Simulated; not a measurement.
# Cs2NaYBr6: spectral function in the small cell's zone, part 2 of 2

How much of the parent's band structure survives the superstructure in Cs2NaYBr6? Spin–orbit coupling is left out of the bands unless a step names it.

DFT, LDA, plane-wave PAW, default files, scalar-relativistic.

So far: Starting point; Unfolding onto the small cell.

### 2. Unfolding onto the small cell (continued)

Shapes are the site's partial DOS without matrix elements, which overweights lines from ligand s bands. Intensity against emission energy less the core level's binding energy, zero at the valence-band maximum; read off at these points; values in % of the unpolarised maximum:

| emission energy less the core level's binding energy (eV) | Y L-beta2 | Br K-beta valence | Br L3-N1 |
| --- | --- | --- | --- |
| -23.00 | 0.416 | 0.552 | 0.843 |
| -22.50 | 0.457 | 0.609 | 0.973 |
| -22.00 | 0.507 | 0.672 | 1.15 |
| -21.50 | 0.568 | 0.728 | 1.35 |
| -21.00 | 0.647 | 0.760 | 1.50 |
| -20.50 | 0.750 | 0.765 | 1.57 |
| -20.00 | 0.867 | 0.759 | 1.67 |
| -19.50 | 0.959 | 0.755 | 1.84 |
| -19.00 | 1.02 | 0.759 | 2.09 |
| -18.50 | 1.09 | 0.772 | 2.44 |
| -18.00 | 1.20 | 0.795 | 2.90 |
| -17.50 | 1.38 | 0.826 | 3.53 |
| -17.00 | 1.63 | 0.866 | 4.39 |
| -16.50 | 1.99 | 0.914 | 5.61 |
| -16.00 | 2.51 | 0.970 | 7.41 |
| -15.50 | 3.30 | 1.03 | 10.2 |
| -15.00 | 4.54 | 1.11 | 14.9 |
| -14.50 | 6.62 | 1.19 | 23.3 |
| -14.00 | 10.1 | 1.29 | 39.3 |
| -13.50 | 15.5 | 1.40 | 68.4 |
| -13.00 | 20.1 | 1.52 | 98.0 |
| -12.83 | 20.4 | 1.56 | 99.7 |
| -12.50 | 18.4 | 1.65 | 85.9 |
| -12.00 | 12.9 | 1.79 | 51.9 |
| -11.50 | 8.49 | 1.96 | 29.8 |
| -11.00 | 5.89 | 2.16 | 18.3 |
| -10.50 | 4.43 | 2.40 | 12.2 |
| -10.00 | 3.60 | 2.68 | 8.62 |
| -9.50 | 3.14 | 3.01 | 6.40 |
| -9.00 | 2.94 | 3.42 | 4.93 |
| -8.50 | 2.92 | 3.92 | 3.93 |
| -8.00 | 3.09 | 4.55 | 3.21 |
| -7.50 | 3.50 | 5.35 | 2.70 |
| -7.00 | 4.21 | 6.34 | 2.37 |
| -6.50 | 4.99 | 7.54 | 2.14 |
| -6.00 | 5.39 | 8.99 | 1.83 |
| -5.50 | 5.91 | 10.9 | 1.54 |
| -5.00 | 7.08 | 13.6 | 1.35 |
| -4.50 | 9.20 | 17.6 | 1.22 |
| -4.00 | 12.9 | 23.5 | 1.15 |
| -3.50 | 19.7 | 32.4 | 1.16 |
| -3.00 | 32.9 | 45.4 | 1.34 |
| -2.50 | 57.0 | 62.3 | 1.60 |
| -2.00 | 88.6 | 80.8 | 1.76 |
| -1.63 | 99.9 | 92.1 | 1.83 |
| -1.50 | 98.0 | 95.0 | 1.81 |
| -1.00 | 71.1 | 99.9 | 1.53 |
| -0.50 | 43.3 | 93.4 | 1.16 |
| 0.00 | 25.8 | 75.7 | 0.817 |
| 0.50 | 15.9 | 54.8 | 0.618 |
| 1.00 | 10.6 | 38.2 | 0.515 |

Window up to 7.7 eV. Shell moments, by row:

| element | shell | occupied states an atom | centre of occupied part (eV) | rms width of occupied part (eV) | centre up to the window's top (eV) | rms width up to the window's top (eV) |
| --- | --- | --- | --- | --- | --- | --- |
| Cs | 5s | 1.986 | -19.66 | 0.01493 | -19.66 | 0.01493 |
| Cs | 6s | 0.2929 | -6.56 | 5.971 | 3.825 | 5.54 |
| Cs | 5p | 5.893 | -6.441 | 0.1772 | -6.441 | 0.1772 |
| Cs | 6p* | 0.1514 | -1.249 | 0.6711 | 6.558 | 1.609 |
| Y | 5s | 0.5251 | -7.854 | 5.379 | 0.6746 | 7.895 |
| Y | 4p | 5.865 | -21.15 | 0.008172 | -21.15 | 0.008172 |
| Y | 5p* | 0.1898 | -4.623 | 5.227 | 6.353 | 2.617 |
| Y | 4d | 1.906 | -3.827 | 4.473 | 3.203 | 4.209 |
| Br | 4s | 1.852 | -12.75 | 1.425 | -11.58 | 4.727 |
| Br | 4p | 5.548 | -1.207 | 1.326 | -0.8348 | 2.037 |
| Na | 3s | 0.3953 | -7.482 | 5.55 | 1.964 | 6.923 |
| Na | 2p | 5.988 | -21.85 | 0.002653 | -21.85 | 0.002653 |
| Na | 3p* | 0.07217 | -1.747 | 2.546 | 6.693 | 1.323 |

Shapes are the site's partial DOS without matrix elements, which overweights lines from ligand s bands. Emission peaks, by row:

| line | energy (eV) | height (%) |
| --- | --- | --- |
| Y L-beta2 | -12.85 | 20.39 |
| Y L-beta2 | -1.651 | 100 |
| Br K-beta valence | -1.001 | 100 |
| Br L3-N1 | -12.85 | 100 |

Table of broadened DOS, unweighted empty DOS by E, zero at the valence-band maximum; read off at these points:

E (eV), broadened DOS, unweighted empty DOS (states/eV/cell) and a bar:
```
    -0.93        0.0 
    -0.73        0.0 
    -0.53        0.0 
    -0.33        0.0 
    -0.03        0.0 
     0.17        0.0 
     0.37        0.0 
     0.57        0.0 
     0.77        0.0 
     0.97        0.0 
     1.27        0.0 
     1.47        0.0 
     1.67        0.0 
     1.87        0.0 
     2.07        0.0 
     2.27        0.0 
     2.57        0.0 
     2.77        0.0 
     2.97        0.0 
     3.17        0.0 
     3.37        0.0 
     3.57        0.1 
     3.87        1.5 ####
     4.07        5.1 ############
     4.27        9.2 ######################
     4.37        9.6 #######################
     4.47        8.8 #####################
     4.67        4.9 ############
     4.87        2.2 #####
     5.17        2.6 ######
     5.37        3.1 #######
     5.57        3.6 #########
     5.77        5.4 #############
     5.97        8.5 ####################
     6.17       11.4 ###########################
     6.47       12.5 ##############################
     6.67       12.5 ##############################
     6.87       11.9 #############################
     7.07       11.3 ###########################
```

The spectra weight each projected shell by its atomic cross section (Dirac–Hartree–Slater) and angular factor, for linear light with the analyser at 30° from the polarisation. Broadening, on top of any smearing of the DOS itself: a Gaussian of 0.35 eV and a Lorentzian of 0.2 eV plus 0.05 times the binding energy (full widths), Fermi edge at 77 K. Curves are cut 10 eV under the photon energy, above any shell that the free atom's threshold puts out of reach, or at the lower edge of the window: 11.2 eV at 21.2 eV, 23.4 eV at 40.8 eV, 23.4 eV at 150 eV, 23.4 eV at 1486.7 eV and 23.4 eV at 5950 eV. A star in tables and legends marks shells that hold the states left over by the projection (0.3 % of the filled ones), a stand-in for orbitals that the files don't project on. Dipole terms alone, which is rough above 3 keV; no background, satellites or final-state effects.

Share of each shell in the spectrum's area (%), by photon energy:

| shell | 21.2 eV | 40.8 eV | 150 eV | 1486.7 eV | 5950 eV |
| --- | --- | --- | --- | --- | --- |
| Cs 5s | 0.0 | 0.8 | 4.4 | 6.9 | 12.9 |
| Cs 5p | 31.0 | 19.5 | 4.6 | 17.6 | 21.9 |
| Y 4p | 0.0 | 27.8 | 5.5 | 15.1 | 11.1 |
| Y 4d | 2.7 | 4.2 | 1.3 | 0.8 | 0.1 |
| Br 4s | 0.0 | 3.9 | 14.9 | 19.8 | 30.5 |
| Br 4p | 66.2 | 34.1 | 17.8 | 37.0 | 22.7 |
| Na 2p | 0.0 | 9.5 | 51.2 | 2.4 | 0.3 |

Cross sections used, in Mb an electron:

| shell | 21.2 eV | 40.8 eV | 150 eV | 1486.7 eV | 5950 eV |
| --- | --- | --- | --- | --- | --- |
| Cs 5s | - | 0.043 | 0.039 | 0.0013 | 9.3e-5 |
| Cs 5p | 4.1 | 0.33 | 0.024 | 0.0011 | 6.0e-5 |
| Y 4p | - | 0.84 | 0.051 | 0.0021 | 6.8e-5 |
| Y 4d | 4.2 | 0.46 | 0.040 | 4.0e-4 | 3.3e-6 |
| Br 4s | - | 0.062 | 0.046 | 0.0013 | 7.8e-5 |
| Br 4p | 3.2 | 0.20 | 0.026 | 8.7e-4 | 2.4e-5 |
| Na 2p | - | 0.74 | 0.35 | 4.4e-4 | 2.9e-6 |

States with weight above 0.08 nearest the zero at Γ of the zone, within the window kept, -6.5 to 8.3 eV (levels that the program groups as degenerate share a row):

| E (eV) | weight, total |
| --- | --- |
| -6.44 | 3.00 |
| -1.80 | 2.91 |
| -1.68 | 0.09 |
| -1.54 | 0.17 |
| -0.62 | 2.96 |
| -0.25 | 2.93 |
| 4.09 | 2.00 |
| 4.14 | 0.99 |
| 5.40 | 2.00 |
| 5.97 | 0.95 |

States with weight above 0.08 nearest the zero at X of the zone, within the window kept, -6.5 to 8.3 eV (levels that the program groups as degenerate share a row):

| E (eV) | weight, total |
| --- | --- |
| -2.62 | 0.08 |
| -2.08 | 0.91 |
| -1.67 | 1.93 |
| -1.55 | 0.08 |
| -1.33 | 0.30 |
| -1.30 | 0.80 |
| -1.22 | 0.72 |
| -0.81 | 0.99 |
| -0.72 | 1.20 |
| -0.44 | 1.96 |

States with weight above 0.08 nearest the zero at M of the zone, within the window kept, -6.5 to 8.3 eV (levels that the program groups as degenerate share a row):

| E (eV) | weight, total |
| --- | --- |
| -2.62 | 0.92 |
| -2.08 | 0.09 |
| -1.99 | 0.97 |
| -1.55 | 0.92 |
| -1.33 | 0.69 |
| -1.30 | 1.21 |
| -1.22 | 0.28 |
| -0.84 | 1.97 |
| -0.72 | 0.80 |
| -0.02 | 0.99 |

States with weight above 0.08 nearest the zero at R of the zone, within the window kept, -6.5 to 8.3 eV (levels that the program groups as degenerate share a row):

| E (eV) | weight, total |
| --- | --- |
| -6.51 | 3.00 |
| -3.05 | 0.96 |
| -1.80 | 0.09 |
| -1.68 | 2.91 |
| -1.54 | 1.83 |
| 0.00 | 2.97 |
| 4.09 | 0.99 |
| 5.78 | 2.96 |
| 5.98 | 1.00 |
| 6.66 | 0.83 |

At this level the gap is 4.09 eV on the path.

### 3. Another try

In this try the input is made faulty on purpose, to show what that does.

This step: DFT, LDA, plane-wave PAW, default files, scalar-relativistic; changed: crystal.atoms[3].position = [0.20037061, 0.79962939, 0.28882939], scf.max_iter = 50.

input.yaml

```yaml
crystal:
  lattice:
    - [0.0, 5.65235, 5.65235]
    - [5.65235, 0.0, 5.65235]
    - [5.65235, 5.65235, 0.0]
  atoms:
    - { symbol: Cs, position: [0.75, 0.75, 0.75] }
    - { symbol: Cs, position: [0.25, 0.25, 0.25] }
    - { symbol: "Y", position: [0.0, 0.0, 0.0] }
    - { symbol: Br, position: [0.20037061, 0.79962939, 0.28882939] }
    - { symbol: Br, position: [0.2446, 0.2446, 0.7554] }
    - { symbol: Br, position: [0.7554, 0.2446, 0.7554] }
    - { symbol: Br, position: [0.2446, 0.7554, 0.7554] }
    - { symbol: Br, position: [0.2446, 0.7554, 0.2446] }
    - { symbol: Br, position: [0.7554, 0.2446, 0.2446] }
    - { symbol: Na, position: [0.5, 0.5, 0.5] }
kpoints:
  mp_grid: { grid: [4, 4, 4] }
scf:
  occupations: { method: fermi_dirac, width: 0.02 }
  n_extra_bands: 19
  max_iter: 50
hamiltonian:
  xc: lda
  pseudopotentials: { kind: paw }
output:
  forces: true
  stress: true
  eigenstates:
    kpoints:
      - [0.0, 0.0, 0.0]
      - [0.25, 0.0, 0.25]
      - [0.5, 0.0, 0.5]
      - [0.5, 0.25, -0.25]
      - [0.5, 0.5, 0.0]
      - [0.375, 0.375, -0.25]
      # [... 7 more points ...]
      - [-0.375, 0.25, -0.375]
      - [-0.25, -0.25, 0.0]
    e_range: [-12.0, 8.0]
    unfold: { supercell_matrix: [[0, 1, 1], [1, 0, 1], [1, 1, 0]] }
```

Command:

```
$ dft run input.yaml --threads 4 --pin off --max-ram 10240MiB --backend cpu --events-out ev --progress --plain --runs-dir out
```

Numbers of over 12 decimals in the logs are rounded to 6 here.

What it wrote:

```text
[...]
Crystal: 10 atoms, lattice volume = 361.175 Å³
Basis set: ecut = 420 eV, 7119 PW (Γ)
Bands: 59, of which v1, the nominal top of the filled ones, is band 40 counted from 1 (39 counted from 0)
Symmetry: 1 space group operations
[...]
k-points: 36 of 64 (time reversal used)
[...]
SCF iter   1: F=—  HF=-47497.802463 eV  |F-HF|=—  |Δ(HF+E_count)|=         —  Δρ=2.65e0  dr2=3.80e4  ethr=1.77e-3  ⟨swp⟩=70.8  Hψ=76163  notcnv=13  defer=595
[...]
SCF iter  30: F=-31685.171555 eV  HF=-31685.171555 eV  |F-HF|=1.04e-8  |Δ(HF+E_count)|=   5.68e-9  Δρ=1.93e-6  dr2=1.68e-8  ethr=1.25e-10  ⟨swp⟩=35.9  Hψ=28037  notcnv=0
SCF 1 converged in 30 iterations: F = -31685.171555 eV  dr2 = 1.68e-8
[...]
NSCF: frozen V_eff on 15 k-points
SCF converged after 30 iterations
Free energy (F): -31685.171555 eV
[...]
Internal energy: -31685.150097 eV  (E = F + TS)
E sigma→0 (E₀):  -31685.160826 eV
Entropy (-TS):   -0.021458 eV (-2.146 meV/atom)
Fermi energy:    4.913087 eV
[...]
--- Forces (eV/Å), atoms counted from 1 ---
  atom   1  Cs     0.01332654    -0.03980048    -0.01560003
  atom   2  Cs     0.06483370    -0.03283644     0.02034538
  atom   3  Y      0.07618437     2.13617806     0.69239976
  atom   4  Br  2457.24829223    -0.77962066    -0.02704074
  atom   5  Br     0.02146091     0.01744267    -0.04783446
  atom   6  Br    -0.00328955    -0.05600216    -0.14305734
  atom   7  Br    -0.24894326    -0.12318495    -0.11087542
  atom   8  Br -2457.42115245    -1.20323030    -0.08092058
  atom   9  Br     0.29181432    -0.14604601    -0.10037166
  atom  10  Na    -0.04253331     0.22707356    -0.18706260
  max |Σ_I F_I| component: 2.67e-5 eV/Å
--- Stress (GPa, compression-positive) ---
      543.821165      -0.169625       0.011096
       -0.169625      -3.644499       0.324387
        0.011095       0.324387      -2.499246
  P = ⅓ Tr σ = 179.2258 GPa (1792.258 kbar)
--- Band table (eV; the first three rows and the last of 36) ---
  k-point 0: bands = [... 36 lower, 4.2353, 4.3468, 4.4908, 4.5561, 4.8125, 5.0244, 6.7774, 6.8174, ... 15 higher]
  k-point 1: bands = [... 36 lower, 4.4014, 4.4871, 4.5841, 4.6930, 4.9044, 5.4254, 6.7661, 6.9985, ... 15 higher]
  k-point 2: bands = [... 36 lower, 4.4649, 4.5957, 4.6892, 4.8892, 5.0455, 6.0790, 6.6880, 6.9296, ... 15 higher]
  k-point 35: bands = [... 36 lower, 4.4453, 4.6085, 4.6509, 4.8620, 5.0106, 5.6738, 6.5868, 6.8782, ... 15 higher]
```

Elapsed: 63 s, on 4 threads of AMD EPYC 9R14 (Zen 4), shared host; peak memory 1.2 GiB.

Residual by cycle:

cycle, log10 residual and a bar from the least value:
```
        1        4.6 ##############################
        4        2.6 #########################
        6        1.3 ######################
        9       -0.1 ###################
       12       -2.0 ##############
       14       -2.4 #############
       17       -2.7 ############
       19       -3.0 ############
       22       -4.4 ########
       25       -5.4 ######
       27       -6.2 ####
       30       -7.8
```

The SCF loop closed, but a setting was changed on purpose, so the numbers serve as a test and not as the result.

The fault put into the input: atoms that overlap (crystal.atoms[3].position = [0.20037061, 0.79962939, 0.28882939]).

Side by side:

| quantity | this run | sound run | difference |
| --- | --- | --- | --- |
| free energy (eV) | -31685.17 | -32403.34 | 718 |
| energy at zero smearing (eV) | -31685.16 | -32403.34 | 718 |
| Fermi energy (eV) | 4.9131 | 4.1020 | 0.811 |
| symmetry operations | 1 | 48 | -47 |
| pressure (GPa) | 179.23 | -1.7375 | 181 |

The pressure changes sign: 179 GPa against -1.74 GPa.

### 4. Outcome

```json
{
 "least gap of the main run, on its meshes and path": "4.09 eV",
 "valence top among the solved points": "0.00 eV, weight 0.99 at (0.50, 0.50, 0.50) of the small cell's zone",
 "conduction bottom among the solved points": "4.09 eV, weight 0.67 at (0.00, 0.00, 0.00) of the small cell's zone",
 "weight of the stored levels near the edges (6 eV each way at most) held by levels of under half a state": "12 %, in 12.1 levels a point",
 "strongest listed peak within 13 eV of the zero, at 1486.7 eV": "0.5 eV binding, mostly Br 4p",
 "strongest listed peak within 13 eV of the zero, at 21.2 eV": "0.5 eV binding, mostly Br 4p",
 "Y 4d centre of the filled part": "-3.83 eV (1.9 states an atom)"
}
```

What this shows: In Cs2NaYBr6, 70 % of the unfolded weight of the stored levels near the edges (6 eV each way at most) lies in levels of weight 0.8 or more, which follow one band of the small cell, and 12 % in levels under 0.5 (counting the strongest levels, 40 or so a point); close or degenerate levels can share a band's weight without a visible splitting, and the cell has a gap of 4.09 eV. At 21.2 eV the valence spectrum has its highest listed peaks within 10.8 eV at 0.5 eV (Br 4p), 1.6 eV (Br 4p) and 6.5 eV (Cs 5p). At 1486.7 eV the valence spectrum has its highest listed peaks within 13 eV at 0.5 eV (Br 4p), 1.6 eV (Br 4p), 6.5 eV (Cs 5p) and 12.9 eV (Br 4s). The shell named is the one with most of the intensity, cross sections included, not always the one with most states there. In the main run, from 1486.7 eV towards hard X-rays the Br 4s share grows by 11 points, as its cross section falls more slowly with photon energy than those of the shells it gains on. Spin–orbit coupling is left out, which matters for the heavy atoms here. Semilocal Kohn–Sham gaps are too small. The small cell is a construct: the lattice that results if the sites told apart by the superstructure are taken as alike. No such crystal need exist. Point labels of the unfolded spectra are those of the small cell's ideal zone; band tables of other cells use their own zones, and a strained cell shifts the points a little. In an ordered cell, fractional weights come from the new period, which folds the small cell's bands onto each other and mixes them.

[Logs are printed without paths, hosts, clocks, repeated set-up lines and the standing remarks that a program may print on its own settings, such as how far it seeks lower states.]

[Hosts, paths, dates, database ids (printed as entryN), source tags and the programs' standing remarks are cut or masked in the printed files.]

[Maps of the electrostatic potential energy from the program leave out the sawtooth potential of an applied field or a dipole correction, so their vacuum need not be flat; work functions include it.]
